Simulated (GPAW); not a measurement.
An input for GPAW 26.7.0 (MoS2 (P-6m2)):

```python
import json
import numpy as np
from gpaw.mpi import world
from gpaw import GPAW

calc = GPAW('gs.gpw').fixed_density(kpts={'size': (9, 9, 2), 'gamma': True},
    nbands=235,
    convergence={'bands': 202},
    txt='nscf.txt')
calc.write('full.gpw', mode='all')
res = {}
kpts = calc.get_ibz_k_points()
res['kpts'] = kpts
res['eigenvalues'] = [calc.get_eigenvalues(kpt=k) for k in range(len(kpts))]
res['n_electrons'] = calc.get_number_of_electrons()

if world.rank == 0:
    with open('result.json', 'w') as f:
        json.dump(res, f, default=lambda x: x.tolist())
```

```sh
mpirun -n 4 gpaw python run.py
```

The stored states that it reads are on a 9×9×2 mesh. It takes space group P-6m2 (No. 187, hexagonal). Conventional cell: a = 3.184 Å, b = 3.184 Å, c = 17.335 Å, α = 90.00°, β = 90.00°, γ = 120.00°. Nearest to Mo lie 6 S at 2.41 Å. Nearest to S lie 3 Mo at 2.41 Å. Farther neighbours and most contacts between anions are not listed.

Question: Estimate wall time and host memory on 4 MPI ranks of Arm Neoverse V2, shared host.

It took 2.2 min; on shared hardware allow 67 s to 4.5 min. Peak host memory was 1.2 GiB.

[Paths, hosts, dates, memory and timing lines, banners, echoed tables and standing remarks are left out of the program output.]

[Logs are printed without paths, hosts, clocks, repeated set-up lines and the standing remarks that a program may print on its own settings, such as how far it seeks lower states.]

[Runs of the session that timed out or met a known fault of the program may be left out.]

[Hosts, paths, dates, database ids (printed as entryN), source tags and the programs' standing remarks are cut or masked in the printed files.]
